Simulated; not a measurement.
# GdZnPO: which magnetic order is lowest

Does GdZnPO prefer parallel or opposed moments?

Program: an electronic-structure code. Level of theory: PBEsol with U = 6 eV on Gd f; plane-wave spin-polarised DFT, collinear, default PAW files, self-consistent single point. Results are calculated unless marked as measured.

### 1. Starting point

It takes space group R-3m (No. 166, trigonal). Conventional cell: a = 3.935 Å, b = 3.935 Å, c = 30.653 Å, α = 90.00°, β = 90.00°, γ = 120.00°. Nearest to Gd lie 4 O at 2.30 to 2.35 Å and 3 P at 3.03 Å. Nearest to Zn lie 4 P at 2.39 to 2.57 Å. Nearest to P lie 4 Zn at 2.39 to 2.57 Å and 3 Gd at 3.03 Å. O has 4 Gd at 2.30 to 2.35 Å nearest. Farther neighbours and most contacts between anions are not listed.

### 2. Start 1: ferro ++

The density is converged from the given moments; the state reached depends on that start.

All moments start parallel, the simplest order.

Input file input.yaml:

```yaml
crystal:
  lattice:
    - [1.9677440335, 1.1360775474, 10.2175061798]
    - [-1.9677440335, 1.1360775474, 10.2175061798]
    - [0.0, -2.2721550949, 10.2175061798]
  atoms:
    - { symbol: Gd, position: [0.380382, 0.380382, 0.380382], spin: 7.0 }
    - { symbol: Gd, position: [0.619618, 0.619618, 0.619618], spin: 7.0 }
    - { symbol: Zn, position: [0.803722, 0.803722, 0.803722] }
    - { symbol: Zn, position: [0.196278, 0.196278, 0.196278] }
    - { symbol: P, position: [0.112484, 0.112484, 0.112484] }
    - { symbol: P, position: [0.887516, 0.887516, 0.887516] }
    - { symbol: O, position: [0.694708, 0.694708, 0.694708] }
    - { symbol: O, position: [0.305292, 0.305292, 0.305292] }
magnetization:
  spin_polarized: true
kpoints:
  mp_grid: { grid: [10, 10, 10] }
hamiltonian:
  xc: pbesol
  hubbard: { sites: [{ species: Gd, l: f, u_eff: 6.0 }] }
scf:
  occupations: { method: fermi_dirac, width: 0.1 }
checkpoint:
  write: ground.run
  compress: false
  write_wavefunctions: false
  write_every: 100000
```

Command:

```bash
dft run input.yaml --threads 4 --pin off --max-ram 8192MiB --backend cpu --events-out ev --progress --plain --runs-dir out
```

Numbers of over 12 decimals in the logs are rounded to 6 here.

The log of the run:

```text
basis.fft_grid_basis auto: the FFT boxes are laid along the combinations [[1, 0, -1], [0, 1, -1], [0, 0, 1]] of the cell's own vectors, 3.935, 3.935 and 10.467 Å long. The dense box has 27×27×72 points. Along the cell's own vectors, as sized, it would have 72×72×72, 7.11 times as many. Of the 12 symmetry operations that the crystal satisfies within crystal.symmetry.tolerance (time reversal apart; of a slab, those tha [...]
Gd: projections on atomic orbitals take those of the free atom [Kr 4d10] 4f7 5s2 5p6 5d1 6s2, of charge +0.00 (hamiltonian.pseudopotentials.projection_atoms); the dataset's partial waves leave at most 2.5e-4 of an orbital's norm unspanned inside its sphere
Zn: projections on atomic orbitals take those of the free atom [Ar] 3d10 4s2, of charge +0.00 (hamiltonian.pseudopotentials.projection_atoms); the dataset's partial waves leave at most 6.8e-7 of an orbital's norm unspanned inside its sphere
P: projections on atomic orbitals take those of the free atom [Ne] 3s2 3p3, of charge +0.00 (hamiltonian.pseudopotentials.projection_atoms); the dataset's partial waves leave at most 1.0e-7 of an orbital's norm unspanned inside its sphere
O: projections on atomic orbitals take those of the free atom [He] 2s2 2p4, of charge +0.00 (hamiltonian.pseudopotentials.projection_atoms); the dataset's partial waves leave at most 1.9e-8 of an orbital's norm unspanned inside its sphere
Engine: dft, aarch64-unknown-linux-gnu
Pseudopotentials: kind: paw
Pseudopotential: Gd, paw, valence charge 18, recommended cutoff 420 eV (normal), Gd.paw
Pseudopotential: Zn, paw, valence charge 12, recommended cutoff 420 eV (normal), Zn.paw
Pseudopotential: P, paw, valence charge 5, recommended cutoff 420 eV (normal), P.paw
Pseudopotential: O, paw, valence charge 6, recommended cutoff 420 eV (normal), O.paw
Functional definition: PBEsol
  exchange = pbesol_x
  correlation = pbesol_c
Crystal: 8 atoms, lattice volume = 137.048 Å³
Basis set: ecut = 420 eV, 2699 PW (Γ), FFT grids on a1−a3, a2−a3, a3
Bands: 58, of which v1, the nominal top of the filled ones, is band 41 counted from 1 (40 counted from 0)
Symmetry: 12 space group operations
Space group: R-3m (ITA 166), of the structure as read, at distance tolerance 5.2e-5 Å
Magnetic group: BNS 166.97 (UNI 1327), of the structure as read, at distance tolerance 5.2e-5 Å
k-points: 116 of 1000
Non-local potential: Gd, projectors of the file, l = 0: 3, l = 1: 2, l = 2: 2, l = 3: 3
Non-local potential: Zn, projectors of the file, l = 0: 2, l = 1: 2, l = 2: 3, l = 3: 1
Non-local potential: P, projectors of the file, l = 0: 2, l = 1: 2, l = 2: 2
Non-local potential: O, projectors of the file, l = 0: 2, l = 1: 2, l = 2: 1
PAW form: soft (Blöchl's): semilocal exchange-correlation on the pseudo side does not see the compensation charge
PAW frozen core: Gd, regenerated for the run's functional, and the local potential with it (the file was generated under x = pbe(κ = 0.804, μ = 0.219515), c = pbe(β = 0.066725))
PAW frozen core: Zn, regenerated for the run's functional, and the local potential with it (the file was generated under x = pbe(κ = 0.804, μ = 0.219515), c = pbe(β = 0.066725))
PAW frozen core: P, regenerated for the run's functional, and the local potential with it (the file was generated under x = pbe(κ = 0.804, μ = 0.219515), c = pbe(β = 0.066725))
PAW frozen core: O, regenerated for the run's functional, and the local potential with it (the file was generated under x = pbe(κ = 0.804, μ = 0.219515), c = pbe(β = 0.066725))
PAW one-centre angular grid: Gd, 590 points (default); XC on 64 Gauss nodes
PAW one-centre angular grid: Zn, 590 points (default); XC on 64 Gauss nodes
PAW one-centre angular grid: P, 110 points (default); XC on 64 Gauss nodes
PAW one-centre angular grid: O, 110 points (default); XC on 64 Gauss nodes
Initial density: superposition of atomic densities (chi_scale 0.1, normalization cell, long waves kept whole (reshape's long-wave potential 1.93 eV rms))
Starting moments: Σ|m| = 14 μB on 2 of 8 sites
Initial wavefunctions: pseudopotential atomic-orbital guess
Functional: x = pbesol(κ = 0.804, μ = 0.123457), c = pbesol(β = 0.046)
SCF iter   1: F=—  HF=-27634.572513 eV  |F-HF|=—  |Δ(HF+E_count)|=         —  Δρ=7.42e-2 (↑7.42e-2 ↓6.67e-2)  dr2=6.93e1  dr2_m=6.29e-1  M=13.859 μB ∫|m|=14.188 μB  β_m=0.30  ethr=3.10e-3  ⟨swp⟩=9.1  Hψ=62453  notcnv=0  defer=8
Mixer restart at iter 1: flushing history
preconditioner: auto → Kerker (q_TF=auto, 2.504 Å⁻¹)  [metal: Δε(μ)=0.003 eV  Ē_g=11.964 eV  σ=0.100 eV  W_gap=0.01  n_scr=44 (ndim 8)  ℏωp=28.0 eV  f_vac=0.000  D(μ)=3.51/eV (n_scr^D=30)]
spin=Collinear: Kerker preconditioning applied to the charge; magnetization (m = ρ↑ − ρ↓) channel mixes plain (no charge-response kernel on spin).
SCF iter   2: F=—  HF=-27630.598012 eV  |F-HF|=—  |Δ(HF+E_count)|=    3.97e0  Δρ=2.93e-2 (↑2.33e-2 ↓2.93e-2)  dr2=1.24e1  dr2_m=4.61e-1  M=14.000 μB ∫|m|=14.172 μB  β_m=0.34  ethr=3.10e-3  ⟨swp⟩=3.9  Hψ=32603  notcnv=0  defer=232
preconditioner: auto → Resta (q_TF=auto, 2.504 Å⁻¹)  ε∞=6.3  [insulator: Δε(μ)=0.750 eV  Ē_g=12.225 eV  σ=0.100 eV  W_gap=0.94  n_scr=44 (ndim 8)  ℏωp=28.0 eV  f_vac=0.001  D(μ)=0.03/eV (n_scr^D=0)  ε∞_Penn≈6.3]
spin=Collinear: Resta preconditioning applied to the charge; magnetization (m = ρ↑ − ρ↓) channel mixes plain (no charge-response kernel on spin).
SCF iter   3: F=—  HF=-27630.097770 eV  |F-HF|=—  |Δ(HF+E_count)|=   5.00e-1  Δρ=1.94e-2 (↑1.53e-2 ↓1.94e-2)  dr2=6.59e0  dr2_m=2.02e-1  M=14.000 μB ∫|m|=14.213 μB  β_m=0.33  ethr=3.10e-3  ⟨swp⟩=3.4  Hψ=22541  notcnv=0  defer=527
SCF iter   4: F=—  HF=-27629.517599 eV  |F-HF|=—  |Δ(HF+E_count)|=   5.80e-1  Δρ=8.29e-3 (↑6.38e-3 ↓8.29e-3)  dr2=1.88e0  dr2_m=1.66e-2  M=14.000 μB ∫|m|=14.248 μB  β_m=0.55  ethr=3.10e-3  ⟨swp⟩=4.1  Hψ=24019  notcnv=0  defer=582
SCF iter   5: F=—  HF=-27629.116161 eV  |F-HF|=—  |Δ(HF+E_count)|=   4.01e-1  Δρ=4.10e-3 (↑4.08e-3 ↓4.10e-3)  dr2=1.65e-1  dr2_m=4.03e-3  M=14.000 μB ∫|m|=14.271 μB  β_m=0.67  ethr=2.29e-3  ⟨swp⟩=4.6  Hψ=25245  notcnv=0  defer=858
SCF iter   6: F=—  HF=-27629.099214 eV  |F-HF|=—  |Δ(HF+E_count)|=   1.69e-2  Δρ=2.19e-3 (↑2.19e-3 ↓2.15e-3)  dr2=3.96e-2  dr2_m=1.50e-4  M=14.000 μB ∫|m|=14.270 μB  β_m=0.61  ethr=2.01e-4  ⟨swp⟩=4.0  Hψ=24950  notcnv=0  defer=711
SCF iter   7: F=—  HF=-27629.088265 eV  |F-HF|=—  |Δ(HF+E_count)|=   1.09e-2  Δρ=7.37e-4 (↑7.37e-4 ↓6.79e-4)  dr2=6.36e-3  dr2_m=1.30e-5  M=14.000 μB ∫|m|=14.271 μB  β_m=0.65  ethr=4.82e-5  ⟨swp⟩=2.2  Hψ=21767  notcnv=0  defer=688
SCF iter   8: F=—  HF=-27629.087861 eV  |F-HF|=—  |Δ(HF+E_count)|=   4.04e-4  Δρ=3.76e-4 (↑3.16e-4 ↓3.76e-4)  dr2=9.61e-4  dr2_m=1.60e-5  M=14.000 μB ∫|m|=14.273 μB  β_m=0.75  ethr=7.75e-6  ⟨swp⟩=2.2  Hψ=23048  notcnv=0  defer=689
SCF iter   9: F=—  HF=-27629.087893 eV  |F-HF|=—  |Δ(HF+E_count)|=   3.23e-5  Δρ=8.27e-5 (↑8.27e-5 ↓7.65e-5)  dr2=6.08e-5  dr2_m=3.19e-7  M=14.000 μB ∫|m|=14.272 μB  β_m=0.88  ethr=1.17e-6  ⟨swp⟩=3.2  Hψ=20360  notcnv=0  defer=498
SCF iter  10: F=—  HF=-27629.087932 eV  |F-HF|=—  |Δ(HF+E_count)|=   3.87e-5  Δρ=3.81e-5 (↑2.82e-5 ↓3.81e-5)  dr2=7.76e-6  dr2_m=9.03e-8  M=14.000 μB ∫|m|=14.272 μB  β_m=0.91  ethr=7.41e-8  ⟨swp⟩=2.0  Hψ=23148  notcnv=0  defer=498
SCF iter  11: F=—  HF=-27629.087936 eV  |F-HF|=—  |Δ(HF+E_count)|=   3.72e-6  Δρ=1.70e-5 (↑1.70e-5 ↓1.32e-5)  dr2=1.13e-6  dr2_m=3.27e-8  M=14.000 μB ∫|m|=14.272 μB  β_m=0.93  ethr=9.46e-9  ⟨swp⟩=2.0  Hψ=21031  notcnv=0  defer=498
SCF iter  12: F=—  HF=-27629.087936 eV  |F-HF|=—  |Δ(HF+E_count)|=   2.89e-7  Δρ=7.15e-6 (↑6.11e-6 ↓7.15e-6)  dr2=2.54e-7  dr2_m=1.17e-9  M=14.000 μB ∫|m|=14.272 μB  β_m=0.89  ethr=1.38e-9  ⟨swp⟩=2.0  Hψ=21187  notcnv=0  defer=498
iter 13 met the thresholds in force, and the SCF goes on: an eigenvalue changes by 0.56 meV, over its tolerance of 0.50 meV (output.eigenvalues, Limitations)
SCF iter  13: F=-27629.087936 eV  HF=-27629.087936 eV  |F-HF|=2.43e-8  |Δ(HF+E_count)|=   3.86e-9  Δρ=2.17e-6 (↑2.17e-6 ↓1.47e-6)  dr2=1.34e-8  dr2_m=1.03e-9  M=14.000 μB ∫|m|=14.272 μB  β_m=0.81  ethr=1.22e-10  ⟨swp⟩=12.7  Hψ=64816  notcnv=0
SCF iter  14: F=-27629.087936 eV  HF=-27629.087936 eV  |F-HF|=6.11e-10  |Δ(HF+E_count)|=   7.31e-9  Δρ=8.84e-7 (↑8.84e-7 ↓8.81e-7)  dr2=4.02e-9  dr2_m=4.07e-11  M=14.000 μB ∫|m|=14.272 μB  ethr=1.63e-11  ⟨swp⟩=1.2  Hψ=37203  notcnv=0
SCF 1 converged in 14 iterations: F = -27629.087936 eV  dr2 = 4.02e-9
  greatest PAW one-centre occupation: 0.998 electrons in one spin orbital (limit 2), on the Gd atom at site 1 (counted from 0), in its partial waves of l = 0
SCF converged after 14 iterations
an eigenvalue changed by more than its tolerance at an iteration that met the thresholds in force, so the SCF went on 1 time: the last check found none over its tolerance
Magnetization: 14.0001 μB (48.0001 up, 33.9999 down)
Absolute magnetization: 14.2728 μB (∫|ρ↑−ρ↓|, with the PAW one-centre terms)
Spin contamination: 0.0186 ħ² per cell (⟨S²⟩ above its minimum at these occupations)
Per-site moments (μB) at R_I (Å): [(6.858506, 0.949450), (6.858506, 0.949450), (-0.00342532, 0.987415), (-0.00342532, 0.987415), (-0.013508, 0.987415), (-0.013508, 0.987415), (-0.037780, 0.949450), (-0.037780, 0.949450)]
Free energy (F): -27629.087936 eV
Harris-Foulkes:  -27629.087936 eV  (|F-HF|=6.11e-10)
Internal energy: -27629.087590 eV  (E = F + TS)
E sigma→0 (E₀):  -27629.087763 eV
Entropy (-TS):   -0.000346 eV (-0.043 meV/atom)
Fermi energy:    11.592751 eV
--- Per-component energies (eV) ---
  E_band       = 24.381517
  E_kinetic    = 1560.764780
  E_local      = -8753.402771  (includes V_loc(G=0)·N_el)
  E_nonlocal   = 1970.133063
  E_hartree    = 3646.749689
  E_xc         = -1007.321754
  E_vxc        = -924.578526  (∫ρ·V_xc dr)
  E_hubbard    = 0.297263  (on-site DFT+U / exact-exchange correction)
  E_vhub       = -41.648936  (the Hubbard potential's part of the band-sum identity)
  E_paw        = -17681.979467  (= ΣΔE_a)
  E_vpaw       = -1080.387042  (= ΣTr[D̂ρ^β])
  E_aug_tail   = 0.004146  (compensation charges beyond the density's cutoff)
  E_ewald      = -7367.412359
  E_core_change = 3.079819  (= ΣΔE_core)
  E_smearing   = -0.000346  (= −TS)
  E_closure    = 0.000000  (closes the sum)
  Σ components = -27629.087936   (vs F -27629.087936, Δ=0.00e0)
Occupation matrices written to <dir>
```

It took 57 s on 4 threads of Arm Neoverse V2, shared host; peak memory 1.7 GiB; 3.6 min of CPU time.

The column dr2 measures how far the density is from self-consistency, as an energy; F and HF (Harris–Foulkes) agree once it is small.

Site moment by atom:

| atom | site moment (μB) |
| --- | --- |
| Gd1 | 6.86 |
| Gd2 | 6.86 |
| Zn3 | 0.00 |
| Zn4 | 0.00 |
| P5 | -0.01 |
| P6 | -0.01 |
| O7 | -0.04 |
| O8 | -0.04 |

The run ends ferromagnetic, with moments up to 6.86 μB.

### 3. Start 2: antiferro q=(0,0,1/2) +−+−

Wavevectors q are in fractions of the reciprocal vectors of the first cell as typed.

Opposed moments come next; the k mesh has the same density, so that energies compare.

The cell is doubled to 16 atoms to hold this order.

Input file input.yaml:

```yaml
crystal:
  lattice:
    - [1.9677440335, 1.1360775474, 10.2175061798]
    - [-1.9677440335, 1.1360775474, 10.2175061798]
    - [0.0, -4.5443101898, 20.4350123596]
  atoms:
    - { symbol: Gd, position: [0.380382, 0.380382, 0.190191], spin: 7.0 }
    - { symbol: Gd, position: [0.380382, 0.380382, 0.690191], spin: -7.0 }
    - { symbol: Gd, position: [0.619618, 0.619618, 0.309809], spin: 7.0 }
    - { symbol: Gd, position: [0.619618, 0.619618, 0.809809], spin: -7.0 }
    - { symbol: Zn, position: [0.803722, 0.803722, 0.401861] }
    - { symbol: Zn, position: [0.803722, 0.803722, 0.901861] }
    - { symbol: Zn, position: [0.196278, 0.196278, 0.098139] }
    - { symbol: Zn, position: [0.196278, 0.196278, 0.598139] }
    - { symbol: P, position: [0.112484, 0.112484, 0.056242] }
    - { symbol: P, position: [0.112484, 0.112484, 0.556242] }
    - { symbol: P, position: [0.887516, 0.887516, 0.443758] }
    - { symbol: P, position: [0.887516, 0.887516, 0.943758] }
    - { symbol: O, position: [0.694708, 0.694708, 0.347354] }
    - { symbol: O, position: [0.694708, 0.694708, 0.847354] }
    - { symbol: O, position: [0.305292, 0.305292, 0.152646] }
    - { symbol: O, position: [0.305292, 0.305292, 0.652646] }
magnetization:
  spin_polarized: true
kpoints:
  mp_grid: { grid: [10, 10, 5] }
hamiltonian:
  xc: pbesol
  hubbard: { sites: [{ species: Gd, l: f, u_eff: 6.0 }] }
scf:
  occupations: { method: fermi_dirac, width: 0.1 }
checkpoint:
  write: ground.run
  compress: false
  write_wavefunctions: false
  write_every: 100000
output:
  write_density: true
  write_potential: true
  elf: true
  volumetric_format: npy
```

The log of the run:

```text
Gd: projections on atomic orbitals take those of the free atom [Kr 4d10] 4f7 5s2 5p6 5d1 6s2, of charge +0.00 (hamiltonian.pseudopotentials.projection_atoms); the dataset's partial waves leave at most 2.5e-4 of an orbital's norm unspanned inside its sphere
Zn: projections on atomic orbitals take those of the free atom [Ar] 3d10 4s2, of charge +0.00 (hamiltonian.pseudopotentials.projection_atoms); the dataset's partial waves leave at most 6.8e-7 of an orbital's norm unspanned inside its sphere
P: projections on atomic orbitals take those of the free atom [Ne] 3s2 3p3, of charge +0.00 (hamiltonian.pseudopotentials.projection_atoms); the dataset's partial waves leave at most 1.0e-7 of an orbital's norm unspanned inside its sphere
O: projections on atomic orbitals take those of the free atom [He] 2s2 2p4, of charge +0.00 (hamiltonian.pseudopotentials.projection_atoms); the dataset's partial waves leave at most 1.9e-8 of an orbital's norm unspanned inside its sphere
Engine: dft, aarch64-unknown-linux-gnu
Pseudopotentials: kind: paw
Pseudopotential: Gd, paw, valence charge 18, recommended cutoff 420 eV (normal), Gd.paw
Pseudopotential: Zn, paw, valence charge 12, recommended cutoff 420 eV (normal), Zn.paw
Pseudopotential: P, paw, valence charge 5, recommended cutoff 420 eV (normal), P.paw
Pseudopotential: O, paw, valence charge 6, recommended cutoff 420 eV (normal), O.paw
Functional definition: PBEsol
  exchange = pbesol_x
  correlation = pbesol_c
Crystal: 16 atoms, lattice volume = 274.096 Å³
Basis set: ecut = 420 eV, 5353 PW (Γ)
Bands: 116, of which v1, the nominal top of the filled ones, is band 82 counted from 1 (81 counted from 0)
Symmetry: 4 space group operations
Space group: C2/m (ITA 12), of the structure as read, at distance tolerance 6.5e-5 Å
Magnetic group: BNS 12.63 (UNI 70), of the structure as read, at distance tolerance 6.5e-5 Å
k-points: 141 of 500
Non-local potential: Gd, projectors of the file, l = 0: 3, l = 1: 2, l = 2: 2, l = 3: 3
Non-local potential: Zn, projectors of the file, l = 0: 2, l = 1: 2, l = 2: 3, l = 3: 1
Non-local potential: P, projectors of the file, l = 0: 2, l = 1: 2, l = 2: 2
Non-local potential: O, projectors of the file, l = 0: 2, l = 1: 2, l = 2: 1
PAW form: soft (Blöchl's): semilocal exchange-correlation on the pseudo side does not see the compensation charge
PAW frozen core: Gd, regenerated for the run's functional, and the local potential with it (the file was generated under x = pbe(κ = 0.804, μ = 0.219515), c = pbe(β = 0.066725))
PAW frozen core: Zn, regenerated for the run's functional, and the local potential with it (the file was generated under x = pbe(κ = 0.804, μ = 0.219515), c = pbe(β = 0.066725))
PAW frozen core: P, regenerated for the run's functional, and the local potential with it (the file was generated under x = pbe(κ = 0.804, μ = 0.219515), c = pbe(β = 0.066725))
PAW frozen core: O, regenerated for the run's functional, and the local potential with it (the file was generated under x = pbe(κ = 0.804, μ = 0.219515), c = pbe(β = 0.066725))
PAW one-centre angular grid: Gd, 590 points (default); XC on 64 Gauss nodes
PAW one-centre angular grid: Zn, 590 points (default); XC on 64 Gauss nodes
PAW one-centre angular grid: P, 110 points (default); XC on 64 Gauss nodes
PAW one-centre angular grid: O, 110 points (default); XC on 64 Gauss nodes
Initial density: superposition of atomic densities (chi_scale 0.1, normalization cell, long waves kept whole (reshape's long-wave potential 1.41 eV rms))
Starting magnetic order: antiferromagnet; a translation exchanges its spin sublattices: spin-degenerate at every k-point
Initial wavefunctions: pseudopotential atomic-orbital guess
Functional: x = pbesol(κ = 0.804, μ = 0.123457), c = pbesol(β = 0.046)
SCF iter   1: F=—  HF=-55268.233974 eV  |F-HF|=—  |Δ(HF+E_count)|=         —  Δρ=6.48e-2 (↑6.48e-2 ↓6.48e-2)  dr2=1.01e2  dr2_m=1.41e0  M=0.000 μB ∫|m|=28.185 μB  β_m=0.30  ethr=3.10e-3  ⟨swp⟩=7.7  Hψ=155426  notcnv=0  defer=785
preconditioner: auto → Kerker (q_TF=auto, 2.504 Å⁻¹)  [metal: Δε(μ)=0.027 eV  Ē_g=12.473 eV  σ=0.100 eV  W_gap=0.07  n_scr=78 (ndim 8)  ℏωp=28.0 eV  f_vac=0.000  D(μ)=6.26/eV (n_scr^D=44)]
spin=Collinear: Kerker preconditioning applied to the charge; magnetization (m = ρ↑ − ρ↓) channel mixes plain (no charge-response kernel on spin).
SCF iter   2: F=—  HF=-55261.819176 eV  |F-HF|=—  |Δ(HF+E_count)|=    6.41e0  Δρ=2.65e-2 (↑2.65e-2 ↓2.65e-2)  dr2=2.26e1  dr2_m=9.62e-1  M=-0.000 μB ∫|m|=28.229 μB  β_m=0.36  ethr=3.10e-3  ⟨swp⟩=2.6  Hψ=57694  notcnv=0
preconditioner: auto → Resta (q_TF=auto, 2.504 Å⁻¹)  ε∞=5.8  [insulator: Δε(μ)=0.789 eV  Ē_g=12.808 eV  σ=0.100 eV  W_gap=0.95  n_scr=78 (ndim 8)  ℏωp=28.0 eV  f_vac=0.001  D(μ)=0.06/eV (n_scr^D=0)  ε∞_Penn≈5.8]
spin=Collinear: Resta preconditioning applied to the charge; magnetization (m = ρ↑ − ρ↓) channel mixes plain (no charge-response kernel on spin).
SCF iter   3: F=—  HF=-55260.322157 eV  |F-HF|=—  |Δ(HF+E_count)|=    1.50e0  Δρ=1.64e-2 (↑1.64e-2 ↓1.64e-2)  dr2=1.12e1  dr2_m=3.56e-1  M=0.000 μB ∫|m|=28.313 μB  β_m=0.49  ethr=3.10e-3  ⟨swp⟩=1.1  Hψ=37916  notcnv=0
SCF iter   4: F=—  HF=-55258.399878 eV  |F-HF|=—  |Δ(HF+E_count)|=    1.92e0  Δρ=5.06e-3 (↑5.06e-3 ↓5.05e-3)  dr2=1.17e0  dr2_m=4.41e-3  M=-0.000 μB ∫|m|=28.451 μB  β_m=0.64  ethr=3.10e-3  ⟨swp⟩=5.9  Hψ=60392  notcnv=0  defer=11
SCF iter   5: F=—  HF=-55258.239508 eV  |F-HF|=—  |Δ(HF+E_count)|=   1.60e-1  Δρ=3.68e-3 (↑3.68e-3 ↓3.68e-3)  dr2=3.09e-1  dr2_m=9.17e-4  M=-0.000 μB ∫|m|=28.462 μB  β_m=0.66  ethr=7.11e-4  ⟨swp⟩=5.6  Hψ=77019  notcnv=0  defer=11
SCF iter   6: F=—  HF=-55258.195361 eV  |F-HF|=—  |Δ(HF+E_count)|=   4.41e-2  Δρ=2.13e-3 (↑2.13e-3 ↓2.13e-3)  dr2=4.19e-2  dr2_m=3.65e-4  M=0.000 μB ∫|m|=28.460 μB  β_m=0.59  ethr=1.88e-4  ⟨swp⟩=4.4  Hψ=62109  notcnv=0  defer=16
SCF iter   7: F=—  HF=-55258.179738 eV  |F-HF|=—  |Δ(HF+E_count)|=   1.56e-2  Δρ=6.20e-4 (↑6.20e-4 ↓6.20e-4)  dr2=3.81e-3  dr2_m=3.76e-5  M=0.000 μB ∫|m|=28.463 μB  β_m=0.67  ethr=2.55e-5  ⟨swp⟩=2.1  Hψ=57882  notcnv=0  defer=3
SCF iter   8: F=—  HF=-55258.181705 eV  |F-HF|=—  |Δ(HF+E_count)|=   1.97e-3  Δρ=2.74e-4 (↑2.74e-4 ↓2.74e-4)  dr2=9.90e-4  dr2_m=2.41e-5  M=0.000 μB ∫|m|=28.461 μB  β_m=0.83  ethr=2.32e-6  ⟨swp⟩=2.0  Hψ=62573  notcnv=0
Error: SIGTERM received: cancelled by the caller after 8 completed SCF iterations
```

Run time: 5 min. Hardware: 4 threads; peak memory 6.2 GiB.

Residual by cycle:

cycle, log10 residual and a bar from the least value:
```
        1        2.0 ##############################
        2        1.4 ##########################
        3        1.0 ########################
        4        0.1 ##################
        5       -0.5 ###############
        6       -1.4 ##########
        7       -2.4 ####
        8       -3.0
```

The run was cut off at its time limit.

After 8 cycles the residual stands at 9.9e-4.

The program's message: “Error: SIGTERM received: cancelled by the caller after 8 completed SCF iterations”

(Part 1 of 2 ends here.)

[Logs and program files are shortened in this print: banners, set-up blocks, solver, clock and traceback lines can be left out without a mark of their own.]

[Logs are printed without paths, hosts, clocks, repeated set-up lines and the standing remarks that a program may print on its own settings, such as how far it seeks lower states.]

[Hosts, paths, dates, database ids (printed as entryN), source tags and the programs' standing remarks are cut or masked in the printed files.]

[Where a cell is said to come from a database of computed structures, the database is the Materials Project.]
